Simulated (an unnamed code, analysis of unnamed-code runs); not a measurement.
# KPF6 (R-3):P_i, energy along the line between two charge states (+2/+1), part 2 of 2

How strongly does a change of charge at P_i couple to the lattice of KPF6 (R-3)? We take a cell of 64 host atoms with 1 P put in, with the states relaxed beforehand.

unnamed code; plane-wave PAW DFT, PBEsol; two charge states of a defect supercell on the line between their minima, with what follows for optical transitions and capture.

So far. Step 4 (Analysis of the line): ΔQ = 23.278 amu½ Å, ΔR = 5.149 Å, so the mode's mass is 20.4 amu. Point groups read at 0.1 Å tolerance: 1 (lower state), 1 (upper state).

### 5. Orbitals for the electron–phonon coupling

Level of this step: plane-wave DFT on norm-conserving files, PBEsol; tight single point of a defect supercell with an export of orbitals (unnamed code).

The coupling needs overlaps of orbitals at neighbouring structures, which the program takes from norm-conserving runs with a tight threshold. They are made at the minimum of charge +1, the less charged state, and at four steps along the line, two short and two twice as long. The cutoff is set under the files' recommended 1143 eV to save time; its effect on the coupling is not tested here.

The input cc2.nc0/input.yaml has the atoms of cc2.qp1.l0/input.yaml; these sections differ:

```yaml
crystal:
  symmetry: { detect: false }
basis:
  xc_grid: 2
  ecutwfc: 820
hamiltonian:
  xc: pbesol
  pseudopotentials: { kind: nc }
scf:
  occupations: { method: fermi_dirac, width: 0.01 }
  max_iter: 120
  lower_state_search: "off"
  n_extra_bands: 77
  convergence: { dr2_threshold: "1.0e-12 eV" }
output:
  orbitals: { bands: [v30, c30], seedname: "../cc2.nc0" }
  eigenstates: { localisation: true }
checkpoint:
  write: "../cc2.nc0.run"
  compress: false
  write_wavefunctions: true
  write_every: 100000
```

Left out against it: crystal.host.

Run with:

```bash
> dft run input.yaml --threads 4 --pin off --max-ram 11304MiB --backend cpu --events-out ev --progress --plain --runs-dir out
```

Numbers of over 12 decimals in the logs are rounded to 6 here.

The log of the run:

```text
[...]
Warning: basis.ecutwfc = 820 eV is below the records' recommended 1142.878222 eV, and the density's cutoff is lower with it unless basis.ecutrho_ratio is high enough to keep the records' density cutoff: compare with a run at a higher cutoff
[...]
Crystal: 65 atoms, lattice volume = 870.512 Å³
Basis set: ecut = 820 eV, 46469 PW (Γ), exchange–correlation on 192×192×192 points (8 copies of the dense FFT grid, shifted against one another)
Bands: 303, of which v1, the nominal top of the filled ones, is band 226 counted from 1 (225 counted from 0)
Symmetry: 1 space group operations
k-points: 1
[...]
SCF iter   1: F=—  HF=-40400.589808 eV  |F-HF|=—  |Δ(HF+E_count)|=         —  Δρ=7.99e-2  dr2=7.55e1  ethr=3.10e-3  ⟨swp⟩=10.0  Hψ=1913  notcnv=0  defer=12
[...]
SCF iter  18: F=-40363.803462 eV  HF=-40363.803462 eV  |F-HF|=1.46e-11  |Δ(HF+E_count)|=  7.28e-12  Δρ=6.20e-9  dr2=2.71e-13  ethr=1.00e-12  ⟨swp⟩=21.0  Hψ=2331  notcnv=0
Converged-ψ floor refinement (derivative, response, wavefunction or occupation consumer): ⟨swp⟩=10.0  Hψ=1131  notcnv=0
SCF 1 converged in 18 iterations: F = -40363.803462 eV  dr2 = 2.71e-13
SCF converged after 18 iterations
Free energy (F): -40363.803462 eV
[...]
Internal energy: -40363.803462 eV  (E = F + TS)
E sigma→0 (E₀):  -40363.803462 eV
Fermi energy:    5.830775 eV
[...]
--- Band table (eV) ---
[...]
```

The job ended after 38 s (4 threads of Arm Neoverse V1, shared host; peak memory 2.1 GiB; 2.5 min of CPU time).

Levels next to the filling edge (bands from 0):

```tsv
spin	band	energy (eV)	occupation	spread over (atoms)
both	220	0.619	2.00	8.9
both	221	0.637	2.00	11.3
both	222	0.703	2.00	8.3
both	223	0.741	2.00	12.5
both	224	0.802	2.00	8.9
both	225	4.751	2.00	2.0
both	226	6.910	0.00	3.3
both	227	7.247	0.00	3.9
both	228	8.178	0.00	58.7
both	229	9.037	0.00	10.0
both	230	9.475	0.00	14.5
```

The displaced runs:

```tsv
Q (amu½ Å)	outcome	energy less the first (meV)	time
-0.4461	converged	12.13	32 s
-0.2230	converged	3.58	31 s
0.2230	converged	1.22	34 s
0.4461	converged	7.08	33 s
```

### 6. The coupling

The slope of the matrix element between the defect level and the band-edge states, along the line, is the coupling that drives capture.

The input, cc2.yaml:

```yaml
reference: cc2.nc0.orbitals
displaced: [cc2.nc1.orbitals, cc2.nc2.orbitals, cc2.nc3.orbitals, cc2.nc4.orbitals]
states: [v8, c8]
```

Run with:

```bash
> dft overlap-orbitals cc2.yaml
```

The log of the run:

```text
5 exports of 60 bands, 1 k-points, 1 spin channels
  cc2.nc1.orbitals: displacement 0.0987 Å, of one atom 0.0300 Å at most, of the centre of mass 0.0000 Å (removed); Q -0.44608 amu^1/2 Å
[...]
electron–phonon couplings W at the reference, in eV/(amu^1/2 Å), by a polynomial of degree 3 in Q (geometries fitted: 4); the fit error is an estimate, the difference from a quadratic fit; collinearity error 1.9e-8
k-point 0 (0.0000, 0.0000, 0.0000)
  state  energy (eV)  occupation  completeness       dE/dQ
  v8          0.6046      2.0000      0.999305     0.00764
  v7          0.6120      2.0000      0.999017    -0.00622
  v6          0.6190      2.0000      0.999416    -0.00766
  v5          0.6369      2.0000      0.999327    -0.01057
  v4          0.7027      2.0000      0.999278     0.02290
  v3          0.7413      2.0000      0.999040    -0.00675
  v2          0.8022      2.0000      0.997249     0.07417
  v1          4.7514      2.0000      0.999438     0.07891
  c1          6.9102      0.0000      0.998070    -0.02793
  c2          7.2475      0.0000      0.998580     0.28122
  c3          8.1777      0.0000      0.999348     0.04842
  c4          9.0370      0.0000      0.997850     0.23464
  c5          9.4745      0.0000      0.998830     0.14803
  c6          9.7958      0.0000      0.999240     0.04726
  c7          9.8346      0.0000      0.999546     0.06037
  c8          9.9161      0.0000      0.999161     0.05452
  pair         difference (eV)         |W| |W corrected|   fit error   |W| (eV per Å of the norm)  derivative coupling of corrected W (1/(amu^1/2 Å))
  v2 c1                 6.1079    0.133105      0.121656    0.000415                     0.601794             0.019918
  c1 c4                 2.1269    0.110644      0.118030    0.000263                     0.500243             0.055495
[...]
largest fit error between levels: 0.000415 eV/(amu^1/2 Å)
written to cc2.orbital_overlaps
```

Run time: 0.27 s. Hardware: 4 threads.

W = d⟨defect|H|band⟩/dQ in eV amu⁻½ Å⁻¹, root mean square over the states named: the first spread-out states under and over the defect level, with partners within 0.06 eV, five at most; they need not be the host's band edges:

```tsv
carrier	spin	defect level	edge states	|W|	|W| with the projectors' correction	fit error	slope of the defect level (same unit)
hole	both	v1	v2	0.0154	0.0149	3.1e-6	0.079
electron	both	v1	c3	0.00140	0.00173	2.7e-5	0.079
```

The largest couplings of the defect level to single states of the window: c1 (+2.16 eV) 0.018, v2 (-3.95 eV) 0.015, v4 (-4.05 eV) 0.0084, v8 (-4.15 eV) 0.0074, c6 (+5.04 eV) 0.0070.

### 7. Results

```json
{
  "ΔQ": "23.28 amu½ Å",
  "relaxation energy of charge plus 2": "0.97 eV",
  "relaxation energy of charge plus 1": "1.62 eV",
  "effective phonon of charge plus 1": "9 meV",
  "Huang–Rhys factor of charge plus 1": "173.5",
  "coupling to the filled band states v2": "0.015 eV amu⁻½ Å⁻¹",
  "coupling to the empty band states c3": "0.0017 eV amu⁻½ Å⁻¹"
}
```

**Reading.** A change of charge +2/+1 moves the atoms by ΔQ = 23.28 amu½ Å and the cell's lattice takes up 0.97 eV (charge +2) and 1.62 eV (charge +1). From the lower to the upper state's minimum the largest moves are 1.15 to 1.56 Å, by 5 F atoms, 1.3 to 3.6 Å from the defect's centre. One parabola misses the points of the upper and lower curves by much, through anharmonicity or a point on another state, so phonon energy and S are rough. The coupling for the electron is under 0.004 along this line; modes off the line weren't tested. No rate is shown for this coupling. Ions beyond the cell can't answer the change of charge, so relaxation energies and S on the line, which come from uncorrected cell energies, are too small in ionic hosts, in small cells by a factor that can pass two. The runs told in this session's steps took 7.2 min of wall time together, on 4 threads. Limits: sampling at the zone centre alone can move energies of charged and open-shell states by tenths of an eV or more in cells of this size; PBEsol makes the gap too small and tends to spread out bound carriers.

[Logs are printed without paths, hosts, clocks, repeated set-up lines and the standing remarks that a program may print on its own settings, such as how far it seeks lower states.]

[Hosts, paths, dates, database ids (printed as entryN), source tags and the programs' standing remarks are cut or masked in the printed files.]

[For some hosts the program warned that the k-mesh of the response run may be too coarse for force constants and the static dielectric constant; such warnings are not shown here.]
